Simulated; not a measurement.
## TiB2 (P6/mmm): mode 4 to E1u against volume, fitted and tested on a withheld row

System: TiB2 (P6/mmm), 2 B and 1 Ti in the cell. From the study “TiB2 (P6/mmm): zone-centre modes under pressure”.

Method: DFT PBEsol, scalar-relativistic, plane waves, PAW; PAW set soft_1. Settings shared by all rows: cutoff 420 eV. These are harmonic frequencies at zero temperature: anharmonic shifts, linewidths and thermal expansion are left out. The PAW files were made for PBE; the program adapts parts of them to the functional of the run, but their partial waves stay those of PBE, an approximation that was not tested in this session. Only the zone centre was solved, so an instability at another wavevector cannot show here.

Each mode is tracked from rest by its pattern, and modes that stay within 0.3 cm⁻¹ of each other stand once; shape and atoms are relaxed in each cell where symmetry leaves them free; all runs use 15×15×16 k points and Methfessel-Paxton smearing of 0.2 eV.

Computed values, one withheld:

```csv
volume (Å³/atom),mode 4 to E1u (cm⁻¹)
7.5324,?
7.6998,591.0
7.8672,574.4
8.0346,558.5
8.2019,543.0
8.2856,535.5
8.3693,528.0
8.5367,513.5
8.7041,499.4
8.8715,485.7
```

What mode 4 to E1u should the row at volume = 7.5324 Å³/atom hold? Fit a suitable law to the other rows.

**Law.** A mode obeys ln ω = const − γ ln V where its Grüneisen parameter γ is constant; over this range γ drifts, so a cubic in u = ln(V/8.2856) is fitted. In symbols, ln ω = c0 + c1 u + c2 u² + c3 u³, with mode 4 to E1u in cm⁻¹.

**Fit.** Least squares on 9 rows gives c0 = 6.28314, c1 = -1.3844, c2 = -0.58736 and c3 = -0.6873.

```csv
volume (Å³/atom),ln ω,computed,fit,computed − fit
7.6998,6.3818,591.0,590.97,0.03
7.8672,6.3533,574.4,574.44,-0.04
8.0346,6.3253,558.5,558.46,0.04
8.2019,6.2971,543.0,543.01,-0.01
8.2856,6.2832,535.5,535.47,0.03
8.3693,6.2691,528.0,528.04,-0.04
8.5367,6.2413,513.5,513.51,-0.01
8.7041,6.2134,499.4,499.40,0.00
8.8715,6.1856,485.7,485.70,0.00
```

At u = 0 the slope gives γ = −c1 = 1.38, and γ changes by −2 c2 = 1.17 per unit of ln V.

**Prediction.** At volume = 7.5324 Å³/atom, the fit gives ln ω = 6.4103, so the law predicts 608.10 cm⁻¹. The computed value is 608.1 cm⁻¹, within one unit of its last digit of the prediction. The row lies beyond the fitted rows, so this is an extrapolation.

Wall times in the study that this comes from, which may hold more runs than are used here (PBEsol, TiB2, 3 atoms, cutoff 420 eV), all on 4 threads of AMD EPYC 7B13 (Zen 3), shared host:

| run | k-mesh | runs | wall time |
| --- | --- | --- | --- |
| cell relaxation | 15×15×14 | 1 | 6.7 s |
| cell relaxation | 15×15×16 | 10 | 4 to 7.3 s each |
| DFPT phonons | 15×15×16 | 10 | 19 to 24 s each |

[Logs are printed without paths, hosts, clocks, repeated set-up lines and the standing remarks that a program may print on its own settings, such as how far it seeks lower states.]

[Hosts, paths, dates, database ids (printed as entryN), source tags and the programs' standing remarks are cut or masked in the printed files.]
